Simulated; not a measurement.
# Charge state 0 of V_C-Si_C in C (Fd-3m), part 2 of 2

Aim: the structure, spin and electronic states of V_C-Si_C in C (Fd-3m) with charge 0. The model is a cell of 128 host atoms with 1 site emptied and Si put on another atom's site.

Plane-wave PAW DFT, PBEsol; relaxation and single points of a defect supercell.

So far. Step 2 (Relaxation, PBEsol): Among the atoms that came to bonding distance: C78–Si54 1.98 Å (from 2.51); C84–Si54 1.98 Å (from 2.51); C85–Si54 1.99 Å (from 2.51).

**3. Levels and charges at this geometry**

Level of this step: plane-wave PAW DFT, PBEsol; single point of a neutral defect supercell on the structure relaxed with PBEsol; PAW set soft_1.

Defect states can disperse in a cell of this size, so the energy is taken again at a 2×2×2 shifted mesh, on the relaxed structure. This run also reports how far each state near the gap is spread, and the spin density at the nuclei.

The sampling is now a 2×2×2 shifted mesh.

q0_M2.point/input.yaml reads:

```yaml
crystal:
  checkpoint: "../q0_M2.relax.run"
  host: checkpoint
basis:
  ecutwfc: 420
  xc_grid: 2
hamiltonian:
  xc: pbesol
  pseudopotentials: { kind: paw, paw: { folder: soft_1 }, xc_functional: pbe }
kpoints:
  mp_grid: { grid: [2, 2, 2], shift: [0.5, 0.5, 0.5] }
magnetization:
  spin_polarized: true
  initial_magnetization: 2
  spin_locking: { lock_magnetization: hard }
scf:
  occupations: { method: fermi_dirac, width: 0.01 }
  max_iter: 80
output:
  forces: true
  eigenvalues: true
  charged_corrections:
    epsilon: 5.87
    static_epsilon: 5.87
    defect_position: [0.40625, 0.53125, 0.53125]
  eigenstates: { localisation: true }
  populations: true
  efg: {}
  band_densities: [{ bands: [v1, v1] }, { bands: [c1, c1] }]
  write_density: true
  write_potential: true
  volumetric_format: npy
checkpoint:
  read: "../q0_M2.relax.run"
  write: "../q0_M2.point.run"
  compress: false
  write_wavefunctions: false
  write_every: 100000
```

Run with:

```console
$ dft run input.yaml --threads 4 --pin off --max-ram 15073MiB --backend cpu --events-out ev --progress --plain --runs-dir out
```

Numbers of over 12 decimals in the logs are rounded to 6 here.

The log of the run:

```text
[...]
crystal.checkpoint: the structure is that of <dir>, a `relax` run, at its step 10: its result, under pbesol at a charge of 0 e; 127 atoms read, 0 with a starting moment; crystal.structure_sha256 for this input is
[...]
Crystal: 127 atoms, lattice volume = 718.100 Å³
Basis set: ecut = 420 eV, 14163 PW (Γ), exchange–correlation on 144×144×144 points (8 copies of the dense FFT grid, shifted against one another)
Bands: 382, of which v1, the nominal top of the filled ones, is band 254 counted from 1 (253 counted from 0)
Symmetry: 1 space group operations
[...]
k-points: 4 of 8 (time reversal used)
[...]
Stability of the state it starts from, as read at its close in the collinear treatment: not read negative (Ritz values of 1 − χ₀K, real part plus size of imaginary part, from 1.1 to 1.6, by its mixing steps under no symmetry); [...]
Starting moments: Σ|m| = 2 μB on 127 of 127 sites; this step starts from the density that it was given
[...]
iter 1 solved again at ethr=5.71e-6 eV; its pass at ethr=3.10e-3 eV (dr2=2.90e-2 eV) is discarded
[...]
SCF iter   7: F=-31696.093687 eV  HF=-31696.093687 eV  |F-HF|=4.11e-10  |Δ(HF+E_count)|=   6.36e-9  Δρ=3.00e-7 (↑2.80e-7 ↓3.00e-7)  dr2=1.27e-9  dr2_m=1.66e-10  M=2.000 μB ∫|m|=2.105 μB  ethr=3.46e-12  ⟨swp⟩=7.0  Hψ=12473  notcnv=0
SCF 1 converged in 7 iterations: F = -31696.093687 eV  dr2 = 1.27e-9
[...]
SCF converged after 7 iterations
[...]
Magnetization: 2.0000 μB (255.0000 up, 253.0000 down)
Absolute magnetization: 2.1116 μB (∫|ρ↑−ρ↓|, with the PAW one-centre terms)
[...]
Per-site moments (μB) at R_I (Å): [(0.000926, 0.634460), (0.00064733, 0.634432), (0.00158553, 0.634024), [... 124 left out ...]
Free energy (F): -31696.093687 eV
[...]
Internal energy: -31696.093687 eV  (E = F + TS)
E sigma→0 (E₀):  -31696.093687 eV
Fermi energy:    13.982256 (↑ 15.927720, ↓ 13.512475) eV
[...]
--- Forces (eV/Å), atoms counted from 1 ---
  atom   1  C      0.01752067     0.03443444     0.03436912
  atom   2  C     -0.01442943    -0.03009030    -0.02993288
  [... 49 atoms left out ...]
  atom  52  C      0.01537792    -0.02250684    -0.01411437
  atom  53  C      0.00810776     0.09577411     0.09733285
  atom  54  Si     0.00367866     0.00904520     0.01136237
  atom  55  C     -0.06650079    -0.02405986     0.08724968
  [... 5 atoms left out ...]
  atom  61  C     -0.05431279     0.07584753    -0.01415315
  [... 15 atoms left out ...]
  atom  77  C      0.03282127     0.00065228     0.05021819
  atom  78  C      0.04728548    -0.07732442     0.01110437
  [... 4 atoms left out ...]
  atom  83  C      0.03520419     0.05244916    -0.00154285
  atom  84  C      0.05109804     0.01753507    -0.08488067
  atom  85  C     -0.00505791    -0.09972549    -0.10324882
  [... 42 atoms left out ...]
  max |Σ_I F_I| component: 1.26e-6 eV/Å
--- PAW observables at the nuclei: V_zz in 10²¹ V/m², potentials from the cell's mean, atoms counted from 1 ---
  [... 102 lines on atoms farther from the defect left out ...]
  atom  52  C  V_zz =    +0.271714   η = 0.3666   by run symmetry: allowed
            electrostatic potential = -419.321467 V   contact ρ = 860.085270 e/Å³   contact ρ_s (e/Å³): all electrons -0.018385, valence -0.005972
  atom  53  C  V_zz =    -1.219312   η = 0.1413   by run symmetry: allowed
[...]
atom  54  Si V_zz =    +1.299888   η = 0.1295   by run symmetry: allowed
[...]
atom  55  C  V_zz =    -1.230396   η = 0.1533   by run symmetry: allowed
[...]
atom  61  C  V_zz =    -1.232830   η = 0.1528   by run symmetry: allowed
[...]
atom  77  C  V_zz =    +0.263457   η = 0.4012   by run symmetry: allowed
[...]
atom  78  C  V_zz =    -1.225314   η = 0.1527   by run symmetry: allowed
[...]
atom  83  C  V_zz =    +0.263340   η = 0.4010   by run symmetry: allowed
[...]
atom  84  C  V_zz =    -1.223966   η = 0.1530   by run symmetry: allowed
[...]
atom  85  C  V_zz =    -1.198126   η = 0.1411   by run symmetry: allowed
[...]
--- Band table (eV; the first three rows and the last of 8) ---
[...]
[... further k-points left out ...]
--- Löwdin populations: 127 sites ---
  site symbol       q [e]    m [muB]
     0      C      3.9867     0.0014
     1      C      3.9868     0.0009
  [... 49 atoms left out ...]
    51      C      3.9797     0.0057
    52      C      4.1622     0.2296
    53     Si      3.1540    -0.0529
    54      C      4.1625     0.2283
  [... 5 atoms left out ...]
    60      C      4.1627     0.2279
  [... 15 atoms left out ...]
    76      C      3.9798     0.0059
    77      C      4.1623     0.2291
  [... 4 atoms left out ...]
    82      C      3.9798     0.0059
    83      C      4.1622     0.2293
    84      C      4.1612     0.2326
  [... 42 atoms left out ...]
  spilling = 0.003377 (of n_electrons = 508.000000)
--- Band densities, each state counted as filled ---
  window                                       electrons  max residual (eV)  cut levels
  bands: [v1, v1]                    1.000000 + 1.000000             1.9e-4           0
  bands: [c1, c1]                    1.000000 + 1.000000             1.6e-4           0
```

It took 4.6 min on 4 threads of Arm Neoverse V2, shared host; peak memory 5.5 GiB.

The column dr2 measures how far the density is from self-consistency, as an energy; F and HF (Harris–Foulkes) agree once it is small.

Under PBEsol at a 2×2×2 shifted mesh the largest force component on this structure is 0.10 eV/Å, so it isn't at rest in these settings.

States next to the filling edge at the first k-point, on the run's own zero (eigenstates.tsv). The participation number counts the atoms that a state is spread over, of 127; bands count from 0.

| spin | band | energy (eV) | occupation | participation | largest share on | share |
| --- | --- | --- | --- | --- | --- | --- |
| down | 247 | 12.146 | 1.00 | 112.9 | C53 | 0.02 |
| down | 248 | 12.359 | 1.00 | 79.0 | Si54 | 0.04 |
| down | 249 | 12.620 | 1.00 | 28.8 | Si54 | 0.09 |
| down | 250 | 12.738 | 1.00 | 61.0 | Si54 | 0.06 |
| down | 251 | 12.945 | 1.00 | 96.2 | Si54 | 0.03 |
| down | 252 | 13.119 | 1.00 | 121.1 | C44 | 0.01 |
| down | 253 | 14.103 | 0.00 | 14.4 | C85 | 0.17 |
| down | 254 | 14.425 | 0.00 | 16.5 | C84 | 0.12 |
| down | 255 | 18.033 | 0.00 | 120.9 | C38 | 0.01 |
| down | 256 | 18.065 | 0.00 | 121.7 | C26 | 0.01 |
| down | 257 | 18.076 | 0.00 | 120.5 | C95 | 0.01 |
| up | 249 | 12.397 | 1.00 | 34.2 | Si54 | 0.08 |
| up | 250 | 12.617 | 1.00 | 86.5 | C53 | 0.04 |
| up | 251 | 12.850 | 1.00 | 88.8 | C78 | 0.03 |
| up | 252 | 13.093 | 1.00 | 120.6 | C85 | 0.01 |
| up | 253 | 13.708 | 1.00 | 18.5 | C85 | 0.14 |
| up | 254 | 14.057 | 1.00 | 21.9 | C84 | 0.10 |
| up | 255 | 18.016 | 0.00 | 121.4 | Si54 | 0.01 |
| up | 256 | 18.048 | 0.00 | 121.5 | Si54 | 0.01 |
| up | 257 | 18.059 | 0.00 | 120.9 | C95 | 0.01 |
| up | 258 | 18.091 | 0.00 | 115.7 | C95 | 0.01 |
| up | 259 | 18.094 | 0.00 | 120.7 | C64 | 0.01 |

Under PBEsol at the first k-point of a 2×2×2 shifted mesh, the highest filled state is spin up, spread over 22 of 127 atoms, and the lowest empty one, 0.05 eV above it, is spin down, spread over 14 of 127 atoms.

Valence electrons by atom (Löwdin), nearest atoms first, with the excess over far atoms of the same element, which can also hold differences between inequivalent host sites (the log counts sites from 0):

| atom | distance from the centre (Å) | electrons | excess |
| --- | --- | --- | --- |
| Si54 | 0.01 | 3.154 | - |
| C84 | 1.98 | 4.162 | 0.176 |
| C78 | 1.98 | 4.162 | 0.176 |
| C85 | 1.98 | 4.161 | 0.175 |
| C61 | 1.98 | 4.163 | 0.176 |
| C53 | 1.99 | 4.162 | 0.176 |
| C55 | 1.99 | 4.162 | 0.176 |
| C83 | 2.66 | 3.980 | -0.007 |

The largest moments in the atoms' spheres: C85 0.11, C53 0.10, C84 0.10, C78 0.10, C55 0.10, C61 0.10 μB.

Isotropic hyperfine couplings from the contact spin densities (Fermi contact term with core polarisation, no dipolar part), the largest:

| atom | isotope | distance from the centre (Å) | contact spin density (e/Å³) | A (MHz) |
| --- | --- | --- | --- | --- |
| Si54 | 29Si | 0.01 | -0.658 | 43.3 |
| C78 | 13C | 1.98 | 0.383 | 31.9 |
| C84 | 13C | 1.98 | 0.383 | 31.9 |
| C61 | 13C | 1.98 | 0.381 | 31.7 |
| C55 | 13C | 1.99 | 0.380 | 31.6 |
| C85 | 13C | 1.98 | 0.377 | 31.4 |
| C53 | 13C | 1.99 | 0.372 | 31.0 |
| C89 | 13C | 4.07 | 0.0582 | 4.8 |
| C72 | 13C | 4.07 | 0.0581 | 4.8 |
| C41 | 13C | 4.08 | 0.0579 | 4.8 |

Spin density in the ac plane at fractional y = 0.531, through the centre, with atoms of C and Si within 0.45 Å of it.

Values in e/Å³, 13 rows by 16 columns, each cell a mean:
```
0.02 0.00 0.00 0.01 0.02 0.00 0.00 0.00 0.00 0.00 0.00 0.00 0.00 0.00 0.00 0.01
0.01 0.00 0.00 0.01 0.01 0.01 0.00 0.00 0.01 0.01 0.00 0.00 0.00 0.00 0.00 0.00
0.00 0.00 0.00 0.02 0.02 0.00 0.00 0.01 0.02 0.02 0.00 0.00 0.00 0.00 0.00 0.00
0.00 0.00 0.00 0.07 0.15 0.02 0.00 0.00 0.01 0.00 0.00 0.00 0.00 0.00 0.00 0.00
0.00 0.00 0.00 0.02 0.07 0.06 0.00 0.01 0.02 0.02 0.01 0.00 0.00 0.00 0.00 0.00
0.01 0.00 0.00 0.05 0.05 0.01 0.00 0.04 0.15 0.10 0.01 0.00 0.02 0.01 0.00 0.01
0.02 0.00 0.00 0.05 0.17 0.06 0.00 0.01 0.03 0.05 0.01 0.00 0.01 0.01 0.00 0.01
0.00 0.00 0.00 0.02 0.02 0.02 0.00 0.04 0.09 0.04 0.00 0.00 0.00 0.00 0.00 0.00
0.00 0.00 0.00 0.00 0.01 0.00 0.00 0.01 0.10 0.11 0.01 0.00 0.00 0.00 0.00 0.00
0.00 0.00 0.00 0.01 0.03 0.01 0.00 0.00 0.01 0.03 0.01 0.00 0.00 0.00 0.00 0.00
0.00 0.00 0.00 0.00 0.01 0.00 0.00 0.01 0.01 0.01 0.00 0.00 0.01 0.00 0.00 0.00
0.00 0.00 0.00 0.00 0.00 0.00 0.00 0.00 0.02 0.02 0.00 0.00 0.01 0.01 0.00 0.00
0.00 0.00 0.00 0.01 0.01 0.00 0.00 0.00 0.01 0.01 0.00 0.00 0.00 0.00 0.00 0.00
```
Columns run along a (10.1 Å), rows up along c (10.1 Å). Atoms in or near the plane, at fractional coordinates: C at (0.00, 0.00), C at (0.06, 0.06), C at (0.00, 0.25), C at (0.06, 0.31), C at (0.00, 0.50), C at (0.07, 0.56), C at (0.00, 0.75), C at (0.07, 0.81), C at (0.25, 0.00), C at (0.31, 0.06), C at (0.25, 0.25), C at (0.31, 0.31), C at (0.25, 0.49), Si at (0.41, 0.53) and more.

Electrostatic potential energy in the ac plane at fractional y = 0.531, through the centre, with atoms of C and Si within 0.45 Å of it. With pseudopotentials it is smooth inside the atoms' cores, unlike the true potential.

Values in eV, 13 rows by 16 columns, each cell a mean:
```
-21   7  12  -7 -20   7  12  -8 -21   7  11  -8 -22   7  12  -7
 -8 -10  11  11 -12 -12  11  11 -10 -11  11  11  -9 -10  11  12
-12 -31  -7 -12 -13 -28  -6 -15 -14 -29  -5 -12 -13 -30  -6 -10
-27   4   9  -9 -21   6   9 -16 -26   5   9 -17 -26   4   8 -16
 -6  -1  13  14   9   3   5  10  -8  -2  13  10  -7   0  13  11
-11 -35  -3   6   9 -14 -10  -6  -6 -27  -1  -4 -14 -33  -2  -2
-25  -1   2 -22 -19   0 -11 -17   6   9   6 -28 -23   1   4 -25
 -8   6  13   6  -9   6   9   5   7  12  14   7  -8   6  14   8
-16 -29   3   6 -16 -29   4   7 -13 -22   6   4 -17 -29   4   5
-19  -9  -2 -27 -19 -12  -3 -27 -20 -10  -1 -30 -19  -8  -1 -29
-13   8  13   0 -14   8  13  -1 -15   7  13   1 -11   8  13   1
-15 -21   8   9 -15 -21   8  10 -14 -20   8  10 -14 -20   8  10
-15 -19  -5 -23 -16 -20  -5 -22 -15 -22  -5 -21 -15 -20  -5 -22
```
Columns run along a (10.1 Å; values clipped at the 3rd and 97th percentile), rows up along c (10.1 Å). Atoms in or near the plane, at fractional coordinates: C at (0.00, 0.00), C at (0.06, 0.06), C at (0.00, 0.25), C at (0.06, 0.31), C at (0.00, 0.50), C at (0.07, 0.56), C at (0.00, 0.75), C at (0.07, 0.81), C at (0.25, 0.00), C at (0.31, 0.06), C at (0.25, 0.25), C at (0.31, 0.31), C at (0.25, 0.49), Si at (0.41, 0.53) and more.

Valence density in the ac plane at fractional y = 0.531, through the centre, with atoms of C and Si within 0.45 Å of it. It is the smooth field of the valence electrons, not physical close to the nuclei.

Ten even steps from '0' (0.1 e/Å³) to '9' (1.8 e/Å³), each cell a mean:
```
9732248973225897322589732248
8730014873001488300148730014
6852002696200269620026962002
5986323699632369963225996312
7999866899987789997667999766
9876789986569998667999866789
9742247874224897322589732248
8731002453101488300148730014
6962000123211269620026952002
5996210011111368863236996322
7999754321000246887767999766
9866788753100122356999766799
9732258973211111012589632258
8730015873111231000158720014
6952002795201255310026951002
6986212699521368742236985223
8999766799976679987668999766
9866799987679998767999866799
9732258973235897422589631258
8730015873001587300148720014
6852002696200269510026852002
6986323699632369952236986323
7999766899976679997667999766
9866799986679998767999866799
```
Columns run along a (10.1 Å), rows up along c (10.1 Å). Atoms in or near the plane, at fractional coordinates: C at (0.00, 0.00), C at (0.06, 0.06), C at (0.00, 0.25), C at (0.06, 0.31), C at (0.00, 0.50), C at (0.07, 0.56), C at (0.00, 0.75), C at (0.07, 0.81), C at (0.25, 0.00), C at (0.31, 0.06), C at (0.25, 0.25), C at (0.31, 0.31), C at (0.25, 0.49), Si at (0.41, 0.53) and more.

From the caveats of place-levels on the PBEsol run of this state at a 2×2×2 shifted mesh, each cut to its opening words:

- charge 0 (2 μB): its moments are held at its close (magnetization.spin_locking), by a field of 0.075 eV a Bohr magneton, and its energy and levels are of the state that this [...]

**4. Summary of results**

```yaml
charge: 0
total_moment: 2.00 μB, locked in the input
energy_gained_in_the_first_finished_relaxation_of_this_state_as_set_up: 13.72 eV, from the randomly displaced start
largest_displacement_from_the_ideal_sites: 0.76 Å
atoms_nearest_to_the_centre: Si 0.01, C 1.98, C 1.98, C 1.98, C 1.98, C 1.99, C 1.99 Å
highest_filled_state_at_the_first_k_point: spin up, spread over 22 of 127 atoms
lowest_empty_state_at_the_first_k_point: 0.05 eV above it, spin down, spread over 14 of 127 atoms
largest_contact_hyperfine_coupling: 43 MHz (29Si, Si54)
```

What this shows: At charge 0 the cell relaxes by 13.72 eV from its start (a figure that depends in part on that start) in its first finished relaxation; after the last one (PBEsol) atoms stand up to 0.76 Å from the ideal sites; at the first k-point the highest filled state is spread over 22 of 127 atoms and the lowest empty one lies 0.05 eV above it. place-levels (PBEsol) holds charge 0 at 0 μB (lowest) and 2 μB (0.00 eV over the lowest), and puts (+1/0) at 0.05 eV and (0/−1) at 0.97 eV above the valence top, with a gap of 4.02 eV. The energy fell by 13.718 eV from the randomly displaced start; against the sites as typed, Si54 ends farthest off, by 0.76 Å, once the mean shift is taken out. Limits: PBEsol makes the gap too small and tends to spread out bound carriers; force components of up to 0.10 eV/Å remain in a run at the final settings.

[Logs are printed without paths, hosts, clocks, repeated set-up lines and the standing remarks that a program may print on its own settings, such as how far it seeks lower states.]

[Hosts, paths, dates, database ids (printed as entryN), source tags and the programs' standing remarks are cut or masked in the printed files.]

[A defect's name tells the site on which it was built; relaxed atoms can leave that site.]

[For some hosts the program warned that the k-mesh of the response run may be too coarse for force constants and the static dielectric constant; such warnings are not shown here.]
